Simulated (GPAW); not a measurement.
## Second-order optical response of ZnSe (Stilleite)

Aim: the second-order susceptibility of ZnSe (Stilleite), which has no centre of inversion.

Main program and level: GPAW 26.7.0; DFT, PBE, plane-wave PAW (GPAW data sets), scalar-relativistic, independent-particle second-harmonic generation.

## (1) Set-up

The structure is cubic, space group F-43m (No. 216). The conventional cell has a = 5.668 Å, b = 5.668 Å, c = 5.668 Å, α = 90.00°, β = 90.00°, γ = 90.00°. Se has 4 Zn at 2.45 Å nearest. Nearest to Zn lie 4 Se at 2.45 Å. Farther neighbours and most contacts between anions are not listed.

## (2) Ground state

First the ground state: is it a metal or has it a gap?

This step: DFT, PBE, plane-wave PAW (GPAW data sets), scalar-relativistic, ground state (GPAW 26.7.0).

Input file gs.py:

```python
from ase import Atoms
from ase.dft.bandgap import bandgap
from gpaw import GPAW, PW, FermiDirac

atoms = Atoms(['Se', 'Zn'],
              cell=[[0.000000000000, 2.833800000000, 2.833800000000],
                    [2.833800000000, 0.000000000000, 2.833800000000],
                    [2.833800000000, 2.833800000000, 0.000000000000]],
              scaled_positions=[[0.750000000000, 0.750000000000, 0.750000000000],
                                [0.000000000000, 0.000000000000, 0.000000000000]],
              pbc=[True, True, True])
atoms.calc = GPAW(mode=PW(500), xc='PBE', kpts={'size': (7, 7, 7), 'gamma': True},
                  occupations=FermiDirac(0.05), maxiter=150, txt='gs.txt')
print('energy (eV)', atoms.get_potential_energy())
print('Fermi level (eV)', atoms.calc.get_fermi_level())
print('valence electrons', atoms.calc.get_number_of_electrons())
print('gap (eV)', bandgap(atoms.calc, output=None)[0])
print('direct gap (eV)', bandgap(atoms.calc, direct=True, output=None)[0])
atoms.calc.write('gs.gpw')
```

Run with:

```
$ OMP_NUM_THREADS=1 python gs.py
```

Numbers of over 12 decimals in the logs are rounded to 6 here.

The log of the run:

```text
__  _  _
 | _ |_)|_||  |
 |__||  | ||/\| - 26.7.0

Versions:
  Python: 3.12.14
  ASE:    3.29.0
  Numpy:  2.5.5
  Scipy:  1.18.1
  Libxc:  7.0.0

Input parameters:
  mode=PW(ecut=500.0),
  kpts=MonkhorstPack(size=(7, 7, 7), gamma=True),
  maxiter=150,
  occupations=Occupations(name='fermi-dirac', width=0.05, fixmagmom=False),
  xc=XC(name='PBE')

Diagonalizing LCAO Hamiltonian
Converting LCAO to pw mode

[...]
|          1 |        -2.643 |     2.000 |
|          2 |        -2.643 |     2.000 |
[...]
|         11 |         9.684 |     0.000 |
|         12 |         9.684 |     0.000 |

Gap: 1.298 eV
Transition (v -> c):
  (s=0, k=0, n=8, [0.00, 0.00, 0.00]) -> (s=0, k=0, n=9, [0.00, 0.00, 0.00])
No difference between direct/indirect transitions

--- standard output ---
energy (eV) -6.094547
Fermi level (eV) 4.552242
valence electrons 18.0
gap (eV) 1.297981
direct gap (eV) 1.297981
[key lines of the parts left out:]
Converged in 9 steps
Free energy:      -6.094547
dipole moment: (-7.077853, -7.077853, -7.077853)  # |e|*Ang
```

Wall time 7.9 s (1 thread of Arm Neoverse V1, shared host); peak memory 0.14 GiB.

This step gave:

| Quantity | Value |
| --- | --- |
| energy | -6.095 eV |
| Fermi energy | 4.552 eV |
| gap on the k-mesh | 1.298 eV |
| direct gap on the mesh | 1.298 eV |
| electrons | 18 |

There is a gap, 1.30 eV on this mesh (points off the mesh can give less).

## (3) Momentum matrix elements

Second-order sums need momentum matrix elements between all pairs of bands on a mesh that isn't folded by the point group.

This step: DFT, PBE, plane-wave PAW (GPAW data sets), scalar-relativistic, bands at fixed density, momentum matrix elements (GPAW 26.7.0).

Input file nlo.py:

```python
from ase.dft.bandgap import bandgap
from gpaw import GPAW, FermiDirac
from gpaw.nlopt.matrixel import make_nlodata

calc = GPAW('gs.gpw').fixed_density(kpts={'size': (10, 10, 10), 'gamma': False}, nbands=27, convergence={'bands': 21},
                                    occupations=FermiDirac(0.001), symmetry={'point_group': False, 'time_reversal': True}, txt='nlo.txt')
print('gap (eV)', bandgap(calc, output=None)[0])
print('direct gap (eV)', bandgap(calc, direct=True, output=None)[0])
print('top band over the Fermi level (eV)', min(calc.get_eigenvalues(kpt=k)[20] for k in range(len(calc.get_ibz_k_points()))) - calc.get_fermi_level())
calc.write('nlo.gpw', mode='all')
make_nlodata('nlo.gpw', ni=0, nf=21).write('mml.npz')
```

Run with:

```
$ OMP_NUM_THREADS=1 python nlo.py
```

The log of the run:

```text
Diagonalizing LCAO Hamiltonian
Converting LCAO to pw mode
convergence criteria:
- Maximum integral of absolute [eigenst]ate change: 4e-08 eV^2 / valence electron
maximum number of iterations: 150

SCF iterations
|iter     |      energy | eigst |  dens |
|iter:   1||             | +2.61 |       |
|iter:   2||             | +1.20 |       |
|iter:   3||             | +0.60 |       |
[...]
|iter:   7||             | -5.30 |       |
|iter:   8||             | -6.93 |       |
|iter:   9||             | -7.42c|       |
SCF steps: 9
  __  _  _
 | _ |_)|_||  |
[...]
Versions:
  Python: 3.12.14
  ASE:    3.29.0
  Numpy:  2.5.5
  Scipy:  1.18.1
  Libxc:  7.0.0

Input parameters:
  mode=PW(ecut=500.0),
  convergence={'bands': 21},
  gpts=array([21, 21, 21]),
  kpts=MonkhorstPack(size=(10, 10, 10), gamma=False),
  maxiter=150,
  nbands=27,
  occupations=Occupations(name='fermi-dirac', width=0.001, fixmagmom=False),
  parallel={},
  symmetry=Symmetry(point_group=False),
  xc=XC(name='PBE')

--- standard output ---
gap (eV) 1.608143
direct gap (eV) 1.608143
top band over the Fermi level (eV) 17.006041
At least 0.02 GB of memory is required on master.
Calculating momentum matrix elements for spin channel 0.
13.228893s |----------------------------------------| Time: 6.464s
```

Run time: 4.7 min. Hardware: 1 thread; peak memory 0.58 GiB.

Read-outs, printed or worked out from the files:

```
direct gap on the mesh : 1.608 eV
```

## (4) Second-harmonic generation

The second-order response, which needs sums over three bands.

This step: DFT, PBE, plane-wave PAW (GPAW data sets), scalar-relativistic, independent-particle second-harmonic generation (GPAW 26.7.0).

Input file shg.py:

```python
import numpy as np
from gpaw.mpi import world
from gpaw.nlopt.basic import NLOData
from gpaw.nlopt.shg import get_shg

nlodata = NLOData.load('mml.npz', comm=world)
w = np.linspace(0.05, 6, 121)
for pol in ['xyz']:
    x = get_shg(nlodata, freqs=w, eta=0.05, pol=pol, eshift=0, gauge='lg', out_name=f'shg_{pol}.npy')
    np.savetxt(f'shg_{pol}.txt', np.c_[w, x[1].real * 1e12, x[1].imag * 1e12], fmt='%.5g', header='eV, Re and Im chi(2) in pm/V')
```

Run with:

```
$ OMP_NUM_THREADS=1 python shg.py
```

The log of the run:

```text

--- standard output ---
Calculating SHG spectrum (in 1 cores).
Calculation in the lg gauge for element xyz.
At least 60.56 MB of memory is required.
56.677341s |----------------------------------------| Time: 28.374s
```

Run time: 29 s. Hardware: 1 thread; peak memory 0.1 GiB.

Numbers from this step:

```
largest chi(2) component at low energy : 80.25 pm/V
largest chi(2) at a resonance          : 513.1 pm/V
```

|χ(2)(−2ω;ω,ω)|, xyz against pump photon energy:

```
pump photon energy (eV)  |χ(2)(−2ω;ω,ω)|, xyz (pm/V)
                    0.2                         82.2
                    0.4                         89.6
                    0.6                          108
                    0.8                          143
                    1.0                          147
                    1.2                          132
                    1.4                         97.8
                    1.6                          173
                    1.8                          214
                    2.0                          234
                    2.2                          148
                    2.4                          140
                    2.6                          240
                    2.8                          301
                    3.0                          330
                    3.2                          236
                    3.4                          224
                    3.6                          500
                    3.8                         48.3
                    4.0                          141
                    4.2                         49.5
                    4.4                         96.2
                    4.6                         52.6
                    4.8                         69.6
                    5.0                         88.4
                    5.2                         43.6
                    5.4                          119
                    5.6                         43.5
                    5.8                         78.9
                    6.0                         51.9
```

## (5) Shift current

Without inversion, absorption moves charge within the cell, which gives a direct current under uniform light.

This step: DFT, PBE, plane-wave PAW (GPAW data sets), scalar-relativistic, independent-particle shift current (GPAW 26.7.0).

Input file shift.py:

```python
import numpy as np
from gpaw.mpi import world
from gpaw.nlopt.basic import NLOData
from gpaw.nlopt.shift import get_shift

nlodata = NLOData.load('mml.npz', comm=world)
w = np.linspace(0.0, 8, 121)
for pol in ['xyz']:
    x = get_shift(nlodata, freqs=w, eta=0.2, pol=pol, eshift=0, Etol=0.01, out_name=f'shift_{pol}.npy')
    np.savetxt(f'shift_{pol}.txt', np.c_[w, x[1].real * 1e6], fmt='%.5g', header='eV, sigma in uA/V^2')
```

Run with:

```
$ OMP_NUM_THREADS=1 python shift.py
```

The log of the run:

```text

--- standard output ---
Calculating shift current (in 1 cores).
Calculation for element xyz.
At least 60.56 MB of memory is required.
2.214074s |----------------------------------------| Time: 0.987s
```

Elapsed: 1.9 s, on 1 thread; peak memory 0.1 GiB.

Numbers from this step:

- largest shift conductivity in size: 36.46 uA/V²

Table of shift-current conductivity, xyz by photon energy:

```
photon energy (eV)  shift-current conductivity, xyz (uA/V²)
              0.00                                        0
              0.25                                   0.0906
              0.50                                    0.192
              0.75                                    0.319
              1.00                                    0.513
              1.25                                    0.920
              1.50                                     2.12
              1.75                                     2.49
              2.00                                     2.74
              2.25                                     4.26
              2.50                                     4.37
              2.75                                     4.75
              3.00                                     6.90
              3.25                                     9.16
              3.50                                     9.23
              3.75                                     11.7
              4.00                                     16.6
              4.25                                     21.1
              4.50                                     20.2
              4.75                                     22.5
              5.00                                     26.4
              5.25                                     35.3
              5.50                                     34.5
              5.75                                     30.0
              6.00                                     28.9
              6.25                                     24.1
              6.50                                     22.1
              6.75                                     25.9
              7.00                                     19.5
              7.25                                     16.6
              7.50                                     17.3
              7.75                                     15.3
              8.00                                     7.69
```

## (6) Summary of results

```
largest chi(2) component at low energy (second-harmonic generation, xyz) : 80.2 pm/V
largest shift conductivity in size (shift current)                       : 36.5 uA/V²
```

What this shows: The largest component at low energy is 80.2 pm/V; the highest resonance of the components run reaches 513 pm/V on the program's fine grid, a height that hangs on mesh and broadening. Heights and fine structure depend on the k-mesh and the broadening typed. These are independent-particle sums without local fields or excitons, and a gap that is too small makes χ(2) too large.

[Machine, clock and banner lines and Python warnings are left out of the logs.]

[Logs are printed without paths, hosts, clocks, repeated set-up lines and the standing remarks that a program may print on its own settings, such as how far it seeks lower states.]

[Hosts, paths, dates, database ids (printed as entryN), source tags and the programs' standing remarks are cut or masked in the printed files.]
